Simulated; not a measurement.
# How many bands does the GW gap of Cu2O (Cuprite) need?

Aim: see how the G0W0 gap of Cu2O (Cuprite) on LDA moves with empty bands and screening cutoff, and what each rung costs.

Method: G0W0 on LDA, plane waves, PAW.

Report form: the programs' logs are mostly left out.

The database entry behind the starting cell differs from later determinations by our own check (0.1 to 0.3 % short, probably kX units), so it need not match the best structure at ambient conditions.

In doubt: one-shot GW on d or f shells is unsure (steps 2, 3, 4, 5, 6), so the values of those runs are not to be relied on.

## (1) Starting point

The structure is cubic, space group Pn-3m (No. 224). Conventional cell: a = 4.260 Å, b = 4.260 Å, c = 4.260 Å, α = 90.00°, β = 90.00°, γ = 90.00°. Nearest to Cu lie 2 O at 1.84 Å. Nearest to O lie 4 Cu at 1.84 Å. Farther neighbours and most contacts between anions are not listed.

The cell and positions come from the Crystallography Open Database and are kept as given unless a step says otherwise. The default PAW set here is soft_2. Its files were made with PBE.

## (2) 100 empty bands, screening to 69 eV

G0W0 replaces the xc potential by the self-energy, built once from these orbitals. Only a window of levels is corrected, while the sums run over the empty bands that the input names.

The input, input.yaml:

```yaml
crystal:
  lattice:
    - [4.26, 0.0, 0.0]
    - [0.0, 4.26, 0.0]
    - [0.0, 0.0, 4.26]
  atoms:
    - { symbol: Cu, position: [0.25, 0.25, 0.25] }
    - { symbol: Cu, position: [0.25, 0.75, 0.75] }
    - { symbol: Cu, position: [0.75, 0.75, 0.25] }
    - { symbol: Cu, position: [0.75, 0.25, 0.75] }
    - { symbol: O, position: [0.0, 0.0, 0.0] }
    - { symbol: O, position: [0.5, 0.5, 0.5] }
kpoints:
  mp_grid: { grid: [4, 4, 4] }
hamiltonian:
  xc: lda
scf:
  occupations: { method: fixed }
gw:
  n_empty_bands: 100
  ecut_chi: 69
  qp_bands: [v2, c2]
  qp_kpoints: band_edges
  screening: { model: contour_deformation }
```

Started as:

```bash
dft run input.yaml --threads 3 --pin off --max-ram 92160MiB --backend cuda --events-out ev --progress --plain --runs-dir out --devices 1 --max-vram 13GiB  # rebuilt from the run's record
```

Run time: 15 s. Hardware: 1 × NVIDIA H100 80GB HBM3 (shared by 6 runs) with 3 threads of AMD EPYC 7R13 (Zen 3), shared host; peak memory 1.1 GiB; 11 s of CPU time.

This step gave:

```
bands summed                                 : 144
RPA ε∞ on this mesh (eigenvalues)            : 11.43, 11.43, 11.43
plane waves in the screening matrix          : 93
q-points in the mesh                         : 64
G0W0 gap on the mesh                         : 1.425 eV
k of the valence top                         : 0, 0, 0
k of the conduction bottom                   : 0, 0, 0
starting gap on the mesh                     : 0.5375 eV
Z at the valence top                         : 0.6643
Z at the conduction bottom                   : 0.6837
least direct G0W0 gap on the computed points : 1.425 eV
```

The gap on the mesh goes from 0.54 eV to 1.43 eV, a correction of +0.89 eV. Between the two edge states, bare exchange in place of the xc potential would open the gap by 8.70 eV, and correlation takes back 7.81 eV.

## (3) 284 empty bands, screening to 138 eV

Bands and screening cutoff are moved together, since each hides the error of the other.

input.yaml, as its differences from that of step 2:

```diff
@@ -19,4 +19,4 @@
 gw:
-  n_empty_bands: 100
-  ecut_chi: 69
+  n_empty_bands: 284
+  ecut_chi: 138
   qp_bands: [v2, c2]
```

Elapsed: 19 s, on 1 × NVIDIA H100 80GB HBM3 (shared by 6 runs) with 3 threads; peak memory 1.3 GiB; 22 s of CPU time.

Numbers from this step:

```yaml
bands_summed: 328
rpa_eps_infinity_on_this_mesh_eigenvalues: 11.38, 11.38, 11.38
plane_waves_in_the_screening_matrix: 257
q_points_in_the_mesh: 64
g0w0_gap_on_the_mesh: 1.380 eV
k_of_the_valence_top: 0, 0, 0
k_of_the_conduction_bottom: 0, 0, 0
starting_gap_on_the_mesh: 0.5375 eV
z_at_the_valence_top: 0.6601
z_at_the_conduction_bottom: 0.6777
least_direct_g0w0_gap_on_the_computed_points: 1.380 eV
```

Against the run with 4×4×4 mesh, 100 empty bands, screening to 69 eV, the gap moves by −0.04 eV.

## (4) 612 empty bands, screening to 230 eV

input.yaml, as its differences from that of step 3:

```diff
@@ -19,4 +19,4 @@
 gw:
-  n_empty_bands: 284
-  ecut_chi: 138
+  n_empty_bands: 612
+  ecut_chi: 230.0
   qp_bands: [v2, c2]
```

Run time: 40 s. Hardware: 1 × NVIDIA H100 80GB HBM3 (shared by 6 runs) with 3 threads; peak memory 2 GiB.

Numbers from this step:

```yaml
bands_summed: 656
rpa_eps_infinity_on_this_mesh_eigenvalues: 11.33, 11.33, 11.33
plane_waves_in_the_screening_matrix: 619
g0w0_gap_on_the_mesh: 1.383 eV
k_of_the_valence_top: 0, 0, 0
k_of_the_conduction_bottom: 0, 0, 0
starting_gap_on_the_mesh: 0.5375 eV
least_direct_g0w0_gap_on_the_computed_points: 1.383 eV
```

Against the run with 4×4×4 mesh, 284 empty bands, screening to 138 eV, the gap moves by +0.002 eV.

## (5) Changing the frequency model: 4×4×4 mesh, 612 empty bands, screening to 230 eV, plasmon pole

A plasmon pole stands in for the full frequency dependence of the screening; this run shows what that costs in accuracy.

input.yaml, as its differences from that of step 4:

```diff
@@ -23,2 +23,2 @@
   qp_kpoints: band_edges
-  screening: { model: contour_deformation }
+  screening: { model: godby_needs }
```

Elapsed: 25 s, on 1 × NVIDIA H100 80GB HBM3 (shared by 6 runs) with 3 threads; peak memory 2.7 GiB; 46 s of CPU time.

This step gave:

- bands summed: 656
- plasmon-pole fit frequency: 39.62 eV
- RPA ε∞ on this mesh (eigenvalues): 11.33, 11.33, 11.33
- plane waves in the screening matrix: 619
- G0W0 gap on the mesh: 1.293 eV
- k of the valence top: 0, 0, 0
- k of the conduction bottom: 0, 0, 0
- starting gap on the mesh: 0.5375 eV
- least direct G0W0 gap on the computed points: 1.293 eV

Against the run with 4×4×4 mesh, 612 empty bands, screening to 230 eV, the gap moves by −0.09 eV.

## (6) Changing the files and raising the bands: 4×4×4 mesh, 907 empty bands, screening to 299 eV, hard PAW files

Other atomic data (hard PAW) test the pseudisation: the cutoff goes from 420 to 930 eV, with the same valence electrons. Bands and screening cutoff change too, so the step is no clean test of the files.

input.yaml, as its differences from that of step 5:

```diff
@@ -16,2 +16,3 @@
   xc: lda
+  pseudopotentials: { kind: paw, source: dft }
 scf:
@@ -19,6 +20,6 @@
 gw:
-  n_empty_bands: 612
-  ecut_chi: 230.0
+  n_empty_bands: 907
+  ecut_chi: 299.0
   qp_bands: [v2, c2]
   qp_kpoints: band_edges
-  screening: { model: godby_needs }
+  screening: { model: contour_deformation }
```

Wall time 80 s (1 × NVIDIA H100 80GB HBM3 (shared by 6 runs) with 3 threads); peak memory 3.8 GiB; 1.9 min of CPU time.

Numbers from this step:

```
bands summed                                 : 951
RPA ε∞ on this mesh (eigenvalues)            : 11.35, 11.35, 11.35
plane waves in the screening matrix          : 925
G0W0 gap on the mesh                         : 1.402 eV
k of the valence top                         : 0, 0, 0
k of the conduction bottom                   : 0, 0, 0
starting gap on the mesh                     : 0.5400 eV
least direct G0W0 gap on the computed points : 1.402 eV
```

Against the run with 4×4×4 mesh, 612 empty bands, screening to 230 eV, the gap moves by +0.019 eV.

## (7) Convergence and cost

Times are wall times on 1 × NVIDIA H100 80GB HBM3 (shared by 6 runs) with 3 threads of AMD EPYC 7R13 (Zen 3), shared host, good to a factor of about two.

| mesh | files | frequency | bands summed | cutoff (eV) | start (eV) | G0W0 (eV) | time | host memory (GiB) |
| --- | --- | --- | --- | --- | --- | --- | --- | --- |
| 4×4×4 | default PAW | contour deformation | 144 | 69 | 0.538 | 1.425 | 15 s | 1.1 |
| 4×4×4 | default PAW | contour deformation | 328 | 138 | 0.538 | 1.380 | 19 s | 1.3 |
| 4×4×4 | default PAW | contour deformation | 656 | 230 | 0.538 | 1.383 | 40 s | 2 |
| 4×4×4 | default PAW | plasmon pole | 656 | 230 | 0.538 | 1.293 | 25 s | 2.7 |
| 4×4×4 | hard PAW | contour deformation | 951 | 299 | 0.540 | 1.402 | 80 s | 3.8 |

How the two edges are built up, in eV (the quasiparticle level is the starting level plus Σx plus Σc less Vxc):

| run | edge | start | Σx | Σc | Vxc | Z | QP |
| --- | --- | --- | --- | --- | --- | --- | --- |
| 144 bands | valence top | 10.54 | -41.04 | 6.22 | -34.72 | 0.66 | 10.45 |
| 144 bands | conduction bottom | 11.08 | -31.04 | -1.59 | -33.43 | 0.68 | 11.87 |
| 328 bands | valence top | 10.54 | -41.04 | 6.31 | -34.72 | 0.66 | 10.53 |
| 328 bands | conduction bottom | 11.08 | -31.04 | -1.55 | -33.43 | 0.68 | 11.91 |
| 656 bands | valence top | 10.54 | -41.04 | 6.23 | -34.72 | 0.66 | 10.46 |
| 656 bands | conduction bottom | 11.08 | -31.04 | -1.62 | -33.43 | 0.67 | 11.84 |

## (8) Summary of results

```
144 bands, 69 eV  : 1.425 eV
328 bands, 138 eV : 1.380 eV
656 bands, 230 eV : 1.383 eV
mesh and start    : 4×4×4, LDA
```

What this shows: From 144 to 656 bands the gap moves by −0.04 eV while the time grows 2.7-fold. Σc changes by +0.01 eV at the valence top and −0.03 eV at the conduction bottom, so the conduction edge carries most of the change. The gap turns back along the series, so no limit is drawn from it. The plasmon-pole model gives −0.09 eV against contour deformation, 11 % of the correction. With hard PAW files and 951 bands the gap is 1.40 eV. The 4×4×4 mesh is coarse for this cell (its supercell is 17 Å along the shortest edge). The RPA ε∞ on it, from the LDA start, is 11.33; such meshes misread the long-range screening, most where the gap is narrow. A d shell, filled or nearly so, lies near the gap. One-shot GW converges very slowly in bands there, not always from below, and on a semilocal start the gap tends to come out low; starts rich in exact exchange can overshoot instead.

[Paths, hosts, dates, memory and timing lines, banners, echoed tables and standing remarks are left out of the program output.]

[Logs are printed without paths, hosts, clocks, repeated set-up lines and the standing remarks that a program may print on its own settings, such as how far it seeks lower states.]

[Runs of the session that timed out or met a known fault of the program may be left out.]

[Cells called generated may have been cut or substituted from an entry of the Crystallography Open Database or the Materials Project.]

[Hosts, paths, dates, database ids (printed as entryN), source tags and the programs' standing remarks are cut or masked in the printed files.]
